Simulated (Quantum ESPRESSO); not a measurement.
# Ac (Fm-3m): a volume series of phonon spectra

Aim: how the vibrations of Ac shift with volume, and the expansion that follows.

Program: Quantum ESPRESSO 7.5. Level of theory: DFT PBE, scalar-relativistic, plane waves, PSlibrary 1.0.0 PAW pseudopotentials. Results are calculated unless marked as measured.

**1. Starting point**

The structure is cubic, space group Fm-3m (No. 225). Conventional cell: a = 5.311 Å, b = 5.311 Å, c = 5.311 Å, α = 90.00°, β = 90.00°, γ = 90.00°. Nearest to Ac lie 12 Ac at 3.76 Å.

**2. Probe on a coarse mesh**

A cheap single point shows whether the cell is a metal or an insulator and how far it is from rest; that sets the k-mesh and the occupations of what follows.

probe.in reads:

```
&CONTROL
  calculation = 'scf'
  prefix      = 'x'
  outdir      = './tmp'
  pseudo_dir  = './pseudo'
  tprnfor     = .true.
  tstress     = .true.
  verbosity   = 'high'
/
&SYSTEM
  ibrav       = 0
  nat         = 1
  ntyp        = 1
  ecutwfc     = 48.0
  ecutrho     = 326.4
  occupations = 'smearing'
  smearing    = 'gaussian'
  degauss     = 0.01
/
&ELECTRONS
  conv_thr         = 1.0d-07
  mixing_beta      = 0.7
  electron_maxstep = 100
/
ATOMIC_SPECIES
 Ac    227.0277  Ac.upf
CELL_PARAMETERS angstrom
     0.000000000    2.655500000    2.655500000
     2.655500000    0.000000000    2.655500000
     2.655500000    2.655500000    0.000000000
ATOMIC_POSITIONS crystal
 Ac     0.000000000   0.000000000   0.000000000
K_POINTS automatic
 6 6 6 0 0 0
```

The run is started by

```console
OMP_NUM_THREADS=1 mpirun -n 8 pw.x -nk 8 -in probe.in > probe.out
```

The log of the run:

```text
Program PWSCF v.7.5

     This program is part of the open-source Quantum ESPRESSO suite
     for quantum simulation of materials; please cite
         "P. Giannozzi et al., J. Phys.:Condens. Matter 21 395502 (2009);
         "P. Giannozzi et al., J. Phys.:Condens. Matter 29 465901 (2017);
         "P. Giannozzi et al., J. Chem. Phys. 152 154105 (2020);
     in publications or presentations arising from this work. More details at

     file Ac.upf: wavefunction(s)  6D renormalized
     Message from routine setup:
     using ibrav=0 with symmetry is DISCOURAGED, use correct ibrav instead

     G-vector sticks info
     --------------------
     sticks:   dense  smooth     PW     G-vecs:    dense   smooth      PW
     Sum        1135     673    199                25125    11311    1917

     Using Slab Decomposition

     bravais-lattice index     =            0
     lattice parameter (alat)  =       7.0968  a.u.
     unit-cell volume          =     252.7351 (a.u.)^3
     number of atoms/cell      =            1
     number of atomic types    =            1
     number of electrons       =        11.00
     number of Kohn-Sham states=           10
     kinetic-energy cutoff     =      48.0000  Ry
     charge density cutoff     =     326.4000  Ry
     scf convergence threshold =      1.0E-07
     mixing beta               =       0.7000
     number of iterations used =            8  plain     mixing
     Exchange-correlation= SLA  PW   PBX  PBC
                           (   1   4   3   4   0   0   0)

     celldm(1)=   7.096761  celldm(2)=   0.000000  celldm(3)=   0.000000
     celldm(4)=   0.000000  celldm(5)=   0.000000  celldm(6)=   0.000000

     crystal axes: (cart. coord. in units of alat)
               a(1) = (   0.000000   0.707107   0.707107 )
               a(2) = (   0.707107   0.000000   0.707107 )
               a(3) = (   0.707107   0.707107   0.000000 )

     reciprocal axes: (cart. coord. in units 2 pi/alat)
               b(1) = ( -0.707107  0.707107  0.707107 )
               b(2) = (  0.707107 -0.707107  0.707107 )
               b(3) = (  0.707107  0.707107 -0.707107 )

     PseudoPot. # 1 for Ac read from file:
     ./pseudo/Ac.upf
     Pseudo is Projector augmented-wave + core cor, Zval = 11.0
     Shape of augmentation charge: PSQ
     Using radial grid of 1289 points,  8 beta functions with:
                l(1) =   0
                l(2) =   0
                l(3) =   1
                l(4) =   1
                l(5) =   2
                l(6) =   2
                l(7) =   3
                l(8) =   3
     Q(r) pseudized with 0 coefficients

     atomic species   valence    mass     pseudopotential
     Ac               11.00   227.02770     Ac( 1.00)

     48 Sym. Ops., with inversion, found

                                    s                        frac. trans.

      isym =  1     identity

 cryst.   s( 1) = (     1          0          0      )
                  (     0          1          0      )
                  (     0          0          1      )

 cart.    s( 1) = (  1.0000000 -0.0000000  0.0000000 )
                  ( -0.0000000  1.0000000  0.0000000 )
                  ( -0.0000000  0.0000000  1.0000000 )

      isym =  2     180 deg rotation - cart. axis [0,0,1]

 cryst.   s( 2) = (     0          1         -1      )
                  (     1          0         -1      )
                  (     0          0         -1      )

 cart.    s( 2) = ( -1.0000000  0.0000000  0.0000000 )
                  (  0.0000000 -1.0000000  0.0000000 )
                  (  0.0000000 -0.0000000  1.0000000 )

      isym =  3     180 deg rotation - cart. axis [0,1,0]

 cryst.   s( 3) = (     0         -1          1      )
                  (     0         -1          0      )
                  (     1         -1          0      )

 cart.    s( 3) = ( -1.0000000 -0.0000000 -0.0000000 )
                  (  0.0000000  1.0000000 -0.0000000 )
                  (  0.0000000  0.0000000 -1.0000000 )

      isym =  4     180 deg rotation - cart. axis [1,0,0]

 cryst.   s( 4) = (    -1          0          0      )
                  (    -1          0          1      )
                  (    -1          1          0      )

 cart.    s( 4) = (  1.0000000  0.0000000 -0.0000000 )
                  ( -0.0000000 -1.0000000 -0.0000000 )
                  ( -0.0000000 -0.0000000 -1.0000000 )

      isym =  5     180 deg rotation - cart. axis [1,1,0]

 cryst.   s( 5) = (    -1          0          1      )
[...]
cart.    s( 5) = ( -0.0000000  1.0000000 -0.0000000 )
[...]
isym =  6     180 deg rotation - cart. axis [1,-1,0]

 cryst.   s( 6) = (     0         -1          0      )
[...]
cart.    s( 6) = (  0.0000000 -1.0000000 -0.0000000 )
[...]
isym =  7      90 deg rotation - cart. axis [0,0,-1]

 cryst.   s( 7) = (     0          1          0      )
[...]
cart.    s( 7) = (  0.0000000  1.0000000  0.0000000 )
[...]
isym =  8      90 deg rotation - cart. axis [0,0,1]

 cryst.   s( 8) = (     1          0         -1      )
[...]
cart.    s( 8) = ( -0.0000000 -1.0000000  0.0000000 )
[...]
isym =  9     180 deg rotation - cart. axis [1,0,1]

 cryst.   s( 9) = (    -1          1          0      )
[...]
cart.    s( 9) = (  0.0000000  0.0000000  1.0000000 )
[...]
isym = 10     180 deg rotation - cart. axis [-1,0,1]

 cryst.   s(10) = (     0          0         -1      )
[...]
cart.    s(10) = ( -0.0000000  0.0000000 -1.0000000 )
[...]
isym = 11      90 deg rotation - cart. axis [0,1,0]

 cryst.   s(11) = (     0          0          1      )
[...]
cart.    s(11) = ( -0.0000000 -0.0000000  1.0000000 )
[...]
isym = 12      90 deg rotation - cart. axis [0,-1,0]

 cryst.   s(12) = (     1         -1          0      )
[...]
cart.    s(12) = (  0.0000000 -0.0000000 -1.0000000 )
[...]
isym = 13     180 deg rotation - cart. axis [0,1,1]

 cryst.   s(13) = (     1          0          0      )
[...]
cart.    s(13) = ( -1.0000000  0.0000000 -0.0000000 )
[...]
isym = 14     180 deg rotation - cart. axis [0,1,-1]

 cryst.   s(14) = (    -1          0          0      )
[...]
cart.    s(14) = ( -1.0000000 -0.0000000  0.0000000 )
[...]
0.0000   0.0000

          k = 0.2357 0.2357-0.2357 (  1411 PWs)   bands (ev):

   -22.1186  -2.7178  -1.2270  -1.2270  10.7393  14.6034  14.7560  14.7560
    15.9245  16.9907

     occupation numbers
     1.0000   1.0000   1.0000   1.0000   1.0000   0.0000   0.0000   0.0000
     0.0000   0.0000

          k =-0.3536-0.3536 0.3536 (  1404 PWs)   bands (ev):

   -22.0683  -3.1723  -1.2946  -1.2946  10.7197  14.4918  14.4919  15.3387
    16.6070  17.5472

     occupation numbers
     1.0000   1.0000   1.0000   1.0000   1.0000   0.0000   0.0000   0.0000
     0.0000   0.0000

          k = 0.2357 0.0000-0.0000 (  1415 PWs)   bands (ev):

   -22.2010  -1.6433  -1.2252  -1.2252  10.1632  13.1417  15.0759  15.4326
    15.4326  17.3594

     occupation numbers
     1.0000   1.0000   1.0000   1.0000   1.0000   0.0775   0.0000   0.0000
     0.0000   0.0000

          k = 0.3536 0.1179-0.1179 (  1418 PWs)   bands (ev):

   -22.1193  -2.4265  -1.4123  -1.3929  11.3281  12.9705  13.9567  15.6296
    16.6704  17.5897

     occupation numbers
     1.0000   1.0000   1.0000   1.0000   1.0000   0.6396   0.0000   0.0000
     0.0000   0.0000

          k =-0.2357-0.4714 0.4714 (  1435 PWs)   bands (ev):

   -22.0525  -2.9752  -1.6632  -1.4276  11.5177  13.2265  14.9619  15.1880
    17.1826  17.3931

     occupation numbers
     1.0000   1.0000   1.0000   1.0000   1.0000   0.0106   0.0000   0.0000
     0.0000   0.0000

          k =-0.1179-0.3536 0.3536 (  1415 PWs)   bands (ev):

   -22.0691  -2.8316  -1.7421  -1.2978  11.6993  13.4055  14.6128  15.0692
    16.6845  17.3524

     occupation numbers
     1.0000   1.0000   1.0000   1.0000   1.0000   0.0000   0.0000   0.0000
     0.0000   0.0000

          k = 0.0000-0.2357 0.2357 (  1400 PWs)   bands (ev):

[...]
occupation numbers
[...]
k = 0.4714 0.0000-0.0000 (  1427 PWs)   bands (ev):

[...]
occupation numbers
[...]
k =-0.1179-0.5893 0.5893 (  1420 PWs)   bands (ev):

[...]
occupation numbers
[...]
k =-0.0000-0.4714 0.4714 (  1430 PWs)   bands (ev):

[...]
occupation numbers
[...]
k =-0.7071 0.0000 0.0000 (  1428 PWs)   bands (ev):

   -22.0037  -3.0195  -1.7981  -1.7981  10.5600  11.3755  17.0985  17.5742
    17.5742  17.9111

     occupation numbers
     1.0000   1.0000   1.0000   1.0000   1.0000   1.0000   0.0000   0.0000
     0.0000   0.0000

          k =-0.2357-0.4714 0.7071 (  1413 PWs)   bands (ev):

   -22.0531  -2.6739  -1.9340  -1.5075  12.2202  12.8176  13.4068  16.4742
    16.8065  17.6050

     occupation numbers
     1.0000   1.0000   1.0000   1.0000   1.0000   0.9742   0.0000   0.0000
     0.0000   0.0000

          k =-0.1179-0.3536 0.5893 (  1422 PWs)   bands (ev):

   -22.0195  -2.7240  -2.1984  -1.6349  12.4079  12.8072  14.3746  15.5992
    16.8763  17.7013

     occupation numbers
     1.0000   1.0000   1.0000   1.0000   1.0000   0.9801   0.0000   0.0000
     0.0000   0.0000

          k =-0.7071 0.2357 0.0000 (  1422 PWs)   bands (ev):

   -22.0032  -2.7502  -2.1448  -1.8485  11.5881  12.5269  15.2656  15.6587
    17.7263  17.8234

     occupation numbers
     1.0000   1.0000   1.0000   1.0000   1.0000   1.0000   0.0000   0.0000
     0.0000   0.0000

     the Fermi energy is    13.0049 ev

!    total energy              =    -937.73751457 Ry
     total all-electron energy =    -51408.047373 Ry
     estimated scf accuracy    <       0.00000004 Ry
     smearing contrib. (-TS)   =      -0.00086526 Ry
     internal energy E=F+TS    =    -937.73664931 Ry

     The total energy is F=E-TS. E is the sum of the following terms:
     one-electron contribution =       2.47004678 Ry
     hartree contribution      =       5.35765528 Ry
     xc contribution           =     -44.83679148 Ry
     ewald contribution        =     -55.27598334 Ry
     one-center paw contrib.   =    -845.45157655 Ry
      -> PAW hartree energy AE =      32.57366180 Ry
      -> PAW hartree energy PS =     -32.70436677 Ry
      -> PAW xc energy AE      =    -888.75745646 Ry
      -> PAW xc energy PS      =      43.43658488 Ry
      -> total E_H with PAW    =       5.22695031 Ry
      -> total E_XC with PAW   =    -890.15766306 Ry

     convergence has been achieved in   5 iterations

     Forces acting on atoms (cartesian axes, Ry/au):

     atom    1 type  1   force =     0.00000000    0.00000000    0.00000000
     The non-local contrib.  to forces
     atom    1 type  1   force =    -0.00000000   -0.00000000    0.00000000
     The ionic contribution  to forces
     atom    1 type  1   force =    -0.00000000   -0.00000000   -0.00000000
     The local contribution  to forces
     atom    1 type  1   force =     0.00000000    0.00000000    0.00000000
     The core correction contribution to forces
     atom    1 type  1   force =     0.00000000    0.00000000    0.00000000
     The Hubbard contrib.    to forces
     atom    1 type  1   force =     0.00000000    0.00000000    0.00000000
     The SCF correction term to forces
     atom    1 type  1   force =     0.00000000    0.00000000   -0.00000000

     Total force =     0.000000     Total SCF correction =     0.000000

     Computing stress (Cartesian axis) and pressure

          total   stress  (Ry/bohr**3)                   (kbar)     P=       70.02
   0.00047600   0.00000000   0.00000000           70.02        0.00        0.00
   0.00000000   0.00047600   0.00000000            0.00       70.02        0.00
   0.00000000   0.00000000   0.00047600            0.00        0.00       70.02

     kinetic stress (kbar)   7231.70      0.00     -0.00
                                0.00   7231.70      0.00
                               -0.00      0.00   7231.70

     local   stress (kbar)    355.56     -0.00     -0.00
                               -0.00    355.56     -0.00
                               -0.00     -0.00    355.56

     nonloc. stress (kbar)   4811.87      0.00      0.00
                                0.00   4811.87     -0.00
                               -0.00      0.00   4811.87

     hartree stress (kbar)   1039.48      0.00      0.00
                                0.00   1039.48      0.00
                                0.00      0.00   1039.48

     exc-cor stress (kbar)  18346.40      0.00     -0.00
                                0.00  18346.40      0.00
                               -0.00      0.00  18346.40

     corecor stress (kbar) -20990.47     -0.00     -0.00
                               -0.00 -20990.47      0.00
                               -0.00      0.00 -20990.47

     ewald   stress (kbar) -10724.51      0.00      0.00
                                0.00 -10724.51      0.00
                                0.00      0.00 -10724.51

     hubbard stress (kbar)      0.00      0.00      0.00
                                0.00      0.00      0.00
                                0.00      0.00      0.00

     DFT-D   stress (kbar)      0.00      0.00      0.00
[...]
XDM     stress (kbar)      0.00      0.00      0.00
[...]
dft-nl  stress (kbar)      0.00      0.00      0.00
                                0.00      0.00      0.00
                                0.00      0.00      0.00

     TS-vdW  stress (kbar)      0.00      0.00      0.00
                                0.00      0.00      0.00
                                0.00      0.00      0.00

     MDB     stress (kbar)      0.00      0.00      0.00
                                0.00      0.00      0.00
                                0.00      0.00      0.00

     3D-RISM stress (kbar)      0.00      0.00      0.00
                                0.00      0.00      0.00
                                0.00      0.00      0.00

     Writing all to output data dir ./tmp/x.save/ :
     XML data file, charge density, pseudopotentials, collected wavefunctions

   JOB DONE.
```

Elapsed: 3.5 s, on 8 MPI ranks of Arm Neoverse V1, shared host; 27 s of CPU time.

Numbers from this step:

```yaml
volume_per_atom: 37.45 Å³
pressure: 7.002 GPa
gap_on_the_k_mesh: 0 eV
```

The start is under 7.0 GPa at this level and looks like a metal on this mesh.

(Continued in part 2 of 5.)

[Logs are printed without paths, hosts, clocks, repeated set-up lines and the standing remarks that a program may print on its own settings, such as how far it seeks lower states.]

[Hosts, paths, dates, database ids (printed as entryN), source tags and the programs' standing remarks are cut or masked in the printed files.]

[A step with changed settings may run another functional than the one named; its input shows which.]

[Pressures of single members of a volume series are the stress at the run's cutoff; with an incomplete basis they can lie off −dE/dV of the same runs, and they are not shown converged.]
